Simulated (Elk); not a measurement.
# Optical spectrum of CdF2, level by level, part 2 of 2

Settings are changed, step by step, from a base run on CdF2.

Elk 11.2.3 (patched build); DFT, LDA, all-electron APW+lo, Dirac cores, scalar-relativistic bands, independent-particle optical response without local fields.

So far. Step 7 (Functional PBE): ε∞ goes from 2.90 to 2.76, at about the same cost with the bands' step included (this step alone took 1.1 s, against 1 s). Step 8 (Ground state with TB-mBJ): With TB-mBJ the gap on the mesh is 6.90 eV, against 2.80 eV in the first ground state.

## 9. Functional TB-mBJ

TB-mBJ opens gaps towards measured values at semilocal cost, and tends to narrow the bands.

This step: DFT, mBJ, all-electron APW+lo, Dirac cores, scalar-relativistic bands, independent-particle optical response without local fields (Elk 11.2.3 (patched build)).

File elk.in:

```
tasks
  121

optcomp
  1 1

xctype
  100 208 12

metagga
  .true.

nempty
  9

lorbcnd
  .true.

rgkmax
  7.0

swidth
  0.0055124

wplot
  400 100 0
  0.0 0.58799

sppath
  './'

avec
  0.000000000000 5.090922179742 5.090922179742
  5.090922179742 0.000000000000 5.090922179742
  5.090922179742 5.090922179742 0.000000000000

atoms
  2
  'Cd.in'
  1
  0.000000000000 0.000000000000 0.000000000000   0.000 0.000 0.000
  'F.in'
  2
  0.750000000000 0.750000000000 0.750000000000   0.000 0.000 0.000
  0.250000000000 0.250000000000 0.250000000000   0.000 0.000 0.000

ngridk
  8 8 8
```

On the command line:

```console
> OMP_NUM_THREADS=4 elk
```

Numbers of over 12 decimals in the logs are rounded to 6 here.

The program printed:

```text
┌─────────────────────────────────┐
│ Elk code version 11.2.3 started │
└─────────────────────────────────┘

Info(readinput): parameters set by metagga option
 lmaxi : 2
 gmaxvr :    16.00000000
 nrmtscf :    3.000000000
 msmgmt : 4
 epspot :    1000000.000
 epsengy :   0.1000000000E-05
 rminall :   0.1000000000E-04

┌────────────────────┐
│ Current task : 121 │
└────────────────────┘
Info(checkmt): changed muffin-tin radius of species 1 (Cd) from   2.6000 to   2.4637
Info(checkmt): changed muffin-tin radius of species 2 (F) from   2.0000 to   1.8952

Info(dielectric):
 dielectric tensor written to EPSILON_ij.OUT
 optical conductivity written to SIGMA_ij.OUT
 for components
  i = 1, j = 1

┌──────────────────┐
│ Elk code stopped │
└──────────────────┘
```

Run time: 1.2 s. Hardware: 4 threads of Arm Neoverse V1, shared host; peak memory 0.05 GiB; 4.7 s of CPU time.

Numbers from this step:

- electronic dielectric constant ε∞, mean over x, y and z (by symmetry where fewer were run): 1.903

TB-mBJ gaps from this build of Elk lie 0.1 to 0.25 eV off published all-electron values in test cases.

The Im ε has structure finer than the step of the table below, so its rows give means over 0.5 eV, whole bins alone (the curve runs from 0 to 16.0 eV). Peaks (eV: height): base run 4.92: 1.41, 6.12: 1.67, 6.96: 1.75, 9.76: 2.67, 12.16: 2.45, 13.44: 2.79; functional TB-mBJ 8.64: 0.616, 9.48: 0.931, 10.60: 0.815, 11.56: 0.815, 14.04: 1.24.

The runs together. The Im ε by photon energy; means over each step:

| photon energy (eV) | base run | functional TB-mBJ |
| --- | --- | --- |
| 0.5 | 0.00416 | 5.7e-4 |
| 1.0 | 0.00873 | 0.00114 |
| 1.5 | 0.0143 | 0.00175 |
| 2.0 | 0.0220 | 0.00240 |
| 2.5 | 0.0345 | 0.00311 |
| 3.0 | 0.0615 | 0.00392 |
| 3.5 | 0.202 | 0.00485 |
| 4.0 | 0.611 | 0.00596 |
| 4.5 | 0.989 | 0.00733 |
| 5.0 | 1.32 | 0.00912 |
| 5.5 | 1.09 | 0.0116 |
| 6.0 | 1.50 | 0.0152 |
| 6.5 | 1.23 | 0.0215 |
| 7.0 | 1.51 | 0.0360 |
| 7.5 | 1.20 | 0.122 |
| 8.0 | 1.15 | 0.315 |
| 8.5 | 1.27 | 0.565 |
| 9.0 | 1.38 | 0.527 |
| 9.5 | 2.09 | 0.721 |
| 10.0 | 2.57 | 0.667 |
| 10.5 | 1.86 | 0.756 |
| 11.0 | 1.18 | 0.708 |
| 11.5 | 1.49 | 0.765 |
| 12.0 | 2.31 | 0.732 |
| 12.5 | 1.68 | 0.675 |
| 13.0 | 2.42 | 0.596 |
| 13.5 | 2.66 | 0.794 |
| 14.0 | 2.41 | 1.13 |
| 14.5 | 2.05 | 1.11 |
| 15.0 | 1.50 | 0.828 |
| 15.5 | 1.10 | 0.890 |

ε∞ goes from 2.90 to 1.90, at 6.8 times the base run's time with the bands' step included (this step alone took 1.2 s, against 1 s).

## 10. RPA with local fields, TB-mBJ

The induced potential is part of this response.

This step: DFT, mBJ, all-electron APW+lo, Dirac cores, scalar-relativistic bands, RPA, optical limit (Elk 11.2.3 (patched build)).

elk.in, as its differences from that of step 9:

```diff
@@ -1,3 +1,9 @@
 tasks
-  121
+  320
+
+fxctype
+  1
+
+gmaxrf
+  2.0
```

On the command line:

```console
> OMP_NUM_THREADS=4 elk
```

The program printed:

```text
┌─────────────────────────────────┐
│ Elk code version 11.2.3 started │
└─────────────────────────────────┘

Info(readinput): parameters set by metagga option
 lmaxi : 2
 gmaxvr :    16.00000000
 nrmtscf :    3.000000000
 msmgmt : 4
 epspot :    1000000.000
 epsengy :   0.1000000000E-05
 rminall :   0.1000000000E-04

┌────────────────────┐
│ Current task : 320 │
└────────────────────┘
Info(checkmt): changed muffin-tin radius of species 1 (Cd) from   2.6000 to   2.4637
Info(checkmt): changed muffin-tin radius of species 2 (F) from   2.0000 to   1.8952

Info(tddftlr):
 Dielectric tensor written to EPSILON_TDDFT_ij.OUT
 Inverse written to EPSINV_TDDFT_ij.OUT
 Macroscopic part written to EPSM_TDDFT_ij.OUT
 for components
  i = 1, j = 1

 Faraday angle parameters Δδ and Δβ written to FARADAY.OUT
 MOKE Kerr angle written to KERR_TDDFT.OUT
 Magnetic linear dichroism (MLD) spectrum written to MLD.OUT

 Note that the q-vector is zero and therefore the head of the
 tensor is a 3 × 3 matrix and the wings are 3 × ngrf matrices

┌──────────────────┐
│ Elk code stopped │
└──────────────────┘
```

Elapsed: 2.5 min, on 4 threads; peak memory 0.13 GiB.

This step gave:

| Property | Result |
| --- | --- |
| electronic dielectric constant ε∞, mean over x, y and z (by symmetry where fewer were run) | 1.846 |

TB-mBJ gaps from this build of Elk lie 0.1 to 0.25 eV off published all-electron values in test cases.

The runs together. Table of Im ε by photon energy; read off at these points:

| photon energy (eV) | functional TB-mBJ | RPA with local fields, TB-mBJ |
| --- | --- | --- |
| 0.00 | 0 | - |
| 0.50 | 5.7e-4 | 5.5e-4 |
| 1.00 | 0.00114 | 0.00110 |
| 1.50 | 0.00175 | 0.00169 |
| 2.00 | 0.00240 | 0.00232 |
| 2.50 | 0.00311 | 0.00301 |
| 3.00 | 0.00391 | 0.00379 |
| 3.50 | 0.00484 | 0.00469 |
| 4.00 | 0.00595 | 0.00578 |
| 4.50 | 0.00732 | 0.00713 |
| 5.00 | 0.00909 | 0.00888 |
| 5.50 | 0.0115 | 0.0113 |
| 6.00 | 0.0151 | 0.0149 |
| 6.50 | 0.0213 | 0.0210 |
| 7.00 | 0.0347 | 0.0345 |
| 7.50 | 0.0991 | 0.0990 |
| 8.00 | 0.254 | 0.255 |
| 8.50 | 0.567 | 0.570 |
| 8.64 | 0.616 | 0.620 |
| 9.00 | 0.525 | 0.529 |
| 9.50 | 0.922 | 0.929 |
| 10.00 | 0.683 | 0.690 |
| 10.50 | 0.770 | 0.774 |
| 10.60 | 0.815 | 0.821 |
| 11.00 | 0.696 | 0.694 |
| 11.50 | 0.786 | 0.777 |
| 11.56 | 0.815 | 0.809 |
| 12.00 | 0.716 | 0.721 |
| 12.50 | 0.653 | 0.667 |
| 13.00 | 0.577 | 0.607 |
| 13.50 | 0.914 | 0.936 |
| 14.00 | 1.24 | 1.20 |
| 14.50 | 1.15 | 1.10 |
| 15.00 | 0.828 | 0.792 |
| 15.50 | 0.849 | 0.772 |

Against “functional TB-mBJ”: ε∞ goes from 1.90 to 1.85, at 3.4 times that run's time with the bands' step included (this step alone took 2.5 min, against 1.2 s).

## 11. Bootstrap kernel, TB-mBJ

A long-range kernel whose strength is iterated with ε.

This step: DFT, mBJ, all-electron APW+lo, Dirac cores, scalar-relativistic bands, linear-response TDDFT with the bootstrap kernel, optical limit (Elk 11.2.3 (patched build)).

elk.in, as its differences from that of step 10:

```diff
@@ -4,3 +4,3 @@
 fxctype
-  1
+  210
```

On the command line:

```console
> OMP_NUM_THREADS=4 elk
```

The program printed:

```text
┌─────────────────────────────────┐
│ Elk code version 11.2.3 started │
└─────────────────────────────────┘

Info(readinput): parameters set by metagga option
 lmaxi : 2
 gmaxvr :    16.00000000
 nrmtscf :    3.000000000
 msmgmt : 4
 epspot :    1000000.000
 epsengy :   0.1000000000E-05
 rminall :   0.1000000000E-04

┌────────────────────┐
│ Current task : 320 │
└────────────────────┘
Info(checkmt): changed muffin-tin radius of species 1 (Cd) from   2.6000 to   2.4637
Info(checkmt): changed muffin-tin radius of species 2 (F) from   2.0000 to   1.8952
[...]
Info(tddftlr): done 20 bootstrap iterations
 head of matrix v⁻¹⸍² f_xc v⁻¹⸍² :   0.3804323098
  multiplied by -4π gives α :   -4.780653399

Info(tddftlr):
 Dielectric tensor written to EPSILON_TDDFT_ij.OUT
 Inverse written to EPSINV_TDDFT_ij.OUT
 Macroscopic part written to EPSM_TDDFT_ij.OUT
 for components
  i = 1, j = 1

 Faraday angle parameters Δδ and Δβ written to FARADAY.OUT
 MOKE Kerr angle written to KERR_TDDFT.OUT
 Magnetic linear dichroism (MLD) spectrum written to MLD.OUT

 Note that the q-vector is zero and therefore the head of the
 tensor is a 3 × 3 matrix and the wings are 3 × ngrf matrices

┌──────────────────┐
│ Elk code stopped │
└──────────────────┘
```

Wall time 2.5 min (4 threads); peak memory 0.13 GiB; 9.7 min of CPU time.

Numbers from this step:

```
electronic dielectric constant ε∞, mean over x, y and z (by symmetry where fewer were run) : 2.355
```

TB-mBJ gaps from this build of Elk lie 0.1 to 0.25 eV off published all-electron values in test cases.

The Im ε has structure finer than the step of the table below, so its rows give means over 0.5 eV, whole bins alone (the curve runs from 0.0400 to 16.0 eV). Peaks (eV: height): RPA with local fields, TB-mBJ 8.64: 0.620, 9.48: 0.936, 10.60: 0.821, 11.56: 0.809, 14.04: 1.20; bootstrap kernel, TB-mBJ 8.20: 2.72, 9.36: 2.92, 13.44: 2.20, 13.84: 2.16, 15.60: 1.72.

The runs together. Im ε against photon energy; means over each step:

| photon energy (eV) | RPA with local fields, TB-mBJ | bootstrap kernel, TB-mBJ |
| --- | --- | --- |
| 0.5 | 5.5e-4 | 0.00138 |
| 1.0 | 0.00110 | 0.00280 |
| 1.5 | 0.00169 | 0.00430 |
| 2.0 | 0.00232 | 0.00596 |
| 2.5 | 0.00301 | 0.00784 |
| 3.0 | 0.00379 | 0.0100 |
| 3.5 | 0.00470 | 0.0127 |
| 4.0 | 0.00579 | 0.0160 |
| 4.5 | 0.00714 | 0.0204 |
| 5.0 | 0.00891 | 0.0265 |
| 5.5 | 0.0113 | 0.0356 |
| 6.0 | 0.0150 | 0.0506 |
| 6.5 | 0.0213 | 0.0797 |
| 7.0 | 0.0358 | 0.160 |
| 7.5 | 0.122 | 0.763 |
| 8.0 | 0.316 | 1.94 |
| 8.5 | 0.568 | 2.36 |
| 9.0 | 0.530 | 1.79 |
| 9.5 | 0.726 | 2.15 |
| 10.0 | 0.673 | 1.74 |
| 10.5 | 0.761 | 1.71 |
| 11.0 | 0.709 | 1.59 |
| 11.5 | 0.762 | 1.52 |
| 12.0 | 0.734 | 1.38 |
| 12.5 | 0.694 | 1.32 |
| 13.0 | 0.629 | 1.26 |
| 13.5 | 0.808 | 1.90 |
| 14.0 | 1.10 | 1.86 |
| 14.5 | 1.07 | 1.35 |
| 15.0 | 0.791 | 1.12 |
| 15.5 | 0.815 | 1.48 |

Against “RPA with local fields, TB-mBJ”: ε∞ goes from 1.85 to 2.36, at about the same cost with the bands' step included (this step alone took 2.5 min, against 2.5 min).

## 12. Ground state with TB-mBJ and spin-orbit coupling

This step: DFT, mBJ, all-electron APW+lo, Dirac cores, scalar-relativistic bands with second-variational spin-orbit coupling, ground state (Elk 11.2.3 (patched build)).

elk.in, as its differences from that of step 11:

```diff
@@ -1,12 +1,4 @@
 tasks
-  320
-
-fxctype
-  210
-
-gmaxrf
-  2.0
-
-optcomp
-  1 1
+  1
+  120
 
@@ -27,8 +19,16 @@
 
+spinorb
+  .true.
+
+cmagz
+  .true.
+
 swidth
-  0.0055124
+  0.0018375
 
-wplot
-  400 100 0
-  0.0 0.58799
+maxscl
+  100
+
+epsengy
+  1e-05
```

On the command line:

```console
> OMP_NUM_THREADS=4 elk
```

The program printed:

```text
 in total energy (target)   :   0.5146998719E-03 (  0.1000000000E-04)

[... 1 loops left out ...]

┌─────────────────┐
│ Loop number : 4 │
└─────────────────┘

Energies :
 Fermi                       :     0.114082
 sum of occupied eigenvalues :     -3463.3028910238
 electron kinetic            :      6082.0053138783
 core electron kinetic       :      5850.0815481511
 Coulomb                     :     -11701.167607424
 Coulomb potential           :     -9306.9303352854
 nuclear-nuclear             :     -631.93619463685
[...]
error                       :   0.7042314167E-03

Moments :
 interstitial                :  -0.2712704403E-25
 muffin-tins
  species : 1 (Cd)
   atom 1                    :  -0.6002707748E-24
  species : 2 (F)
   atom 1                    :  -0.2803280618E-22
   atom 2                    :  -0.2803280618E-22
 total in muffin-tins        :  -0.5666588313E-22
 total moment                :  -0.5669301018E-22

Tran-Blaha '09 constant c :    1.531179052

┌──────────────────────────────┐
│ Self-consistent loop stopped │
└──────────────────────────────┘

Warning : core states of species 1 leak from the muffin-tin :   0.4206120978E-03

Wrote STATE.OUT
[key lines of the parts left out:]
total energy                :     -5619.1623096834
```

The job ended after 49 s (4 threads; peak memory 0.61 GiB; 2.8 min of CPU time).

Read-outs, printed or worked out from the files:

* Fermi energy: 3.104 eV
* gap on the k-mesh: 6.898 eV
* direct gap on the mesh: 7.302 eV
* total moment: -5.67e-23 μB

With TB-mBJ and spin-orbit coupling the gap on the mesh is 6.90 eV, against 2.80 eV in the first ground state.

## 13. Spin-orbit coupling, TB-mBJ

Does spin-orbit coupling matter here? It needs spinor wave functions, so it costs several times more.

This step: DFT, mBJ, all-electron APW+lo, Dirac cores, scalar-relativistic bands with second-variational spin-orbit coupling, independent-particle optical response without local fields (Elk 11.2.3 (patched build)).

elk.in, as its differences from that of step 12:

```diff
@@ -1,4 +1,6 @@
 tasks
-  1
-  120
+  121
+
+optcomp
+  1 1
 
@@ -26,9 +28,7 @@
 swidth
-  0.0018375
+  0.0055124
 
-maxscl
-  100
-
-epsengy
-  1e-05
+wplot
+  400 100 0
+  0.0 0.58799
```

On the command line:

```console
> OMP_NUM_THREADS=4 elk
```

The program printed:

```text
┌─────────────────────────────────┐
│ Elk code version 11.2.3 started │
└─────────────────────────────────┘

Info(readinput): parameters set by metagga option
 lmaxi : 2
 gmaxvr :    16.00000000
 nrmtscf :    3.000000000
 msmgmt : 4
 epspot :    1000000.000
 epsengy :   0.1000000000E-05
 rminall :   0.1000000000E-04

┌────────────────────┐
│ Current task : 121 │
└────────────────────┘

Warning(chksvso): spin-orbit splittings by the second variation are low [figures from our tests cut]: local-orbitals by j (lorbdm 7 and 8, zora) mend levels alone
Info(checkmt): changed muffin-tin radius of species 1 (Cd) from   2.6000 to   2.4637
Info(checkmt): changed muffin-tin radius of species 2 (F) from   2.0000 to   1.8952

Warning(init1): few empty states an atom for a second variation :    9.000000000
 they are its basis, with spin, DFT+U, afieldc (12 by default), in Hartree-Fock and RDMFT; 30 and more for pressures

Info(dielectric):
 dielectric tensor written to EPSILON_ij.OUT
 optical conductivity written to SIGMA_ij.OUT
 for components
  i = 1, j = 1

┌──────────────────┐
│ Elk code stopped │
└──────────────────┘
```

It took 3.6 s on 4 threads; peak memory 0.05 GiB; 14 s of CPU time.

Read-outs, printed or worked out from the files:

| Quantity | Value |
| --- | --- |
| electronic dielectric constant ε∞, mean over x, y and z (by symmetry where fewer were run) | 1.903 |

TB-mBJ gaps from this build of Elk lie 0.1 to 0.25 eV off published all-electron values in test cases.

The Im ε has structure finer than the step of the table below, so its rows give means over 0.5 eV, whole bins alone (the curve runs from 0 to 16.0 eV). Peaks (eV: height): functional TB-mBJ 8.64: 0.616, 9.48: 0.931, 10.60: 0.815, 11.56: 0.815, 14.04: 1.24; spin-orbit coupling, TB-mBJ 8.76: 0.607, 9.48: 0.916, 10.60: 0.810, 11.56: 0.809, 14.00: 1.24.

The runs together. Im ε against photon energy; means over each step:

| photon energy (eV) | functional TB-mBJ | spin-orbit coupling, TB-mBJ |
| --- | --- | --- |
| 0.5 | 5.7e-4 | 5.7e-4 |
| 1.0 | 0.00114 | 0.00115 |
| 1.5 | 0.00175 | 0.00175 |
| 2.0 | 0.00240 | 0.00240 |
| 2.5 | 0.00311 | 0.00311 |
| 3.0 | 0.00392 | 0.00392 |
| 3.5 | 0.00485 | 0.00485 |
| 4.0 | 0.00596 | 0.00596 |
| 4.5 | 0.00733 | 0.00734 |
| 5.0 | 0.00912 | 0.00913 |
| 5.5 | 0.0116 | 0.0116 |
| 6.0 | 0.0152 | 0.0153 |
| 6.5 | 0.0215 | 0.0216 |
| 7.0 | 0.0360 | 0.0362 |
| 7.5 | 0.122 | 0.124 |
| 8.0 | 0.315 | 0.315 |
| 8.5 | 0.565 | 0.564 |
| 9.0 | 0.527 | 0.527 |
| 9.5 | 0.721 | 0.722 |
| 10.0 | 0.667 | 0.665 |
| 10.5 | 0.756 | 0.757 |
| 11.0 | 0.708 | 0.708 |
| 11.5 | 0.765 | 0.765 |
| 12.0 | 0.732 | 0.734 |
| 12.5 | 0.675 | 0.675 |
| 13.0 | 0.596 | 0.599 |
| 13.5 | 0.794 | 0.797 |
| 14.0 | 1.13 | 1.14 |
| 14.5 | 1.11 | 1.11 |
| 15.0 | 0.828 | 0.831 |
| 15.5 | 0.890 | 0.885 |

Against “functional TB-mBJ”: ε∞ stays at 1.90, at about the same cost with the bands' step included (this step alone took 3.6 s, against 1.2 s).

## 14. The ladder

Times include the step that made the bands; memory is that of the last step alone.

Times are for 4 threads of Arm Neoverse V1, shared host. The series side by side:

| no. | run | electronic dielectric constant ε∞, mean over x, y and z (by symmetry where fewer were run) | time | memory (GiB) |
| --- | --- | --- | --- | --- |
| 1 | independent particles | 2.902 | 8.8 s | 0.04 |
| 2 | RPA with local fields | 2.825 | 87 s | 0.07 |
| 3 | bootstrap kernel | 3.481 | 87 s | 0.07 |
| 4 | functional PBE | 2.764 | 10 s | 0.04 |
| 5 | functional TB-mBJ | 1.903 | 60 s | 0.05 |
| 6 | RPA with local fields, TB-mBJ | 1.846 | 3.4 min | 0.13 |
| 7 | bootstrap kernel, TB-mBJ | 2.355 | 3.5 min | 0.13 |
| 8 | spin-orbit coupling, TB-mBJ | 1.903 | 53 s | 0.05 |

## 15. Summary of results

```
electronic dielectric constant ε∞, mean over x, y and z (by symmetry where fewer were run) (independent particles) : 2.90
```

What this shows: ε∞ moves most in “RPA with local fields, TB-mBJ” (-36 %), “functional TB-mBJ” (-34 %) and “bootstrap kernel, local fields included” (+20 %). It changes by under 1 % in “spin-orbit coupling, TB-mBJ, against functional TB-mBJ”. On the mesh the gap is 2.80 eV and the least direct gap 3.27 eV, so on this mesh the band edges lie at different points. With PBE the gap on the mesh is 3.10 eV, against 2.80 eV in the first ground state. With TB-mBJ the gap on the mesh is 6.90 eV, against 2.80 eV in the first ground state. With TB-mBJ and spin-orbit coupling the gap on the mesh is 6.90 eV, against 2.80 eV in the first ground state. Across the runs of step 14 the electronic dielectric constant ε∞, mean over x, y and z (by symmetry where fewer were run) runs from 1.85 (RPA with local fields, TB-mBJ) to 3.48 (bootstrap kernel), while the wall time spans a factor of 24. In the base spectrum excitons and phonon-assisted transitions are missing, and so are local fields; LDA gaps are as a rule too small, which pulls the onset down and ε∞ up. Long-range and bootstrap kernels model the attraction of electron and hole only roughly. In the base run the sum runs over mesh points 0.25 Å⁻¹ apart with no interpolation, so peaks are partly noise of the mesh and static values carry its error.

[Machine, clock and banner lines and Python warnings are left out of the logs.]

[Logs are printed without paths, hosts, clocks, repeated set-up lines and the standing remarks that a program may print on its own settings, such as how far it seeks lower states.]

[Hosts, paths, dates, database ids (printed as entryN), source tags and the programs' standing remarks are cut or masked in the printed files.]
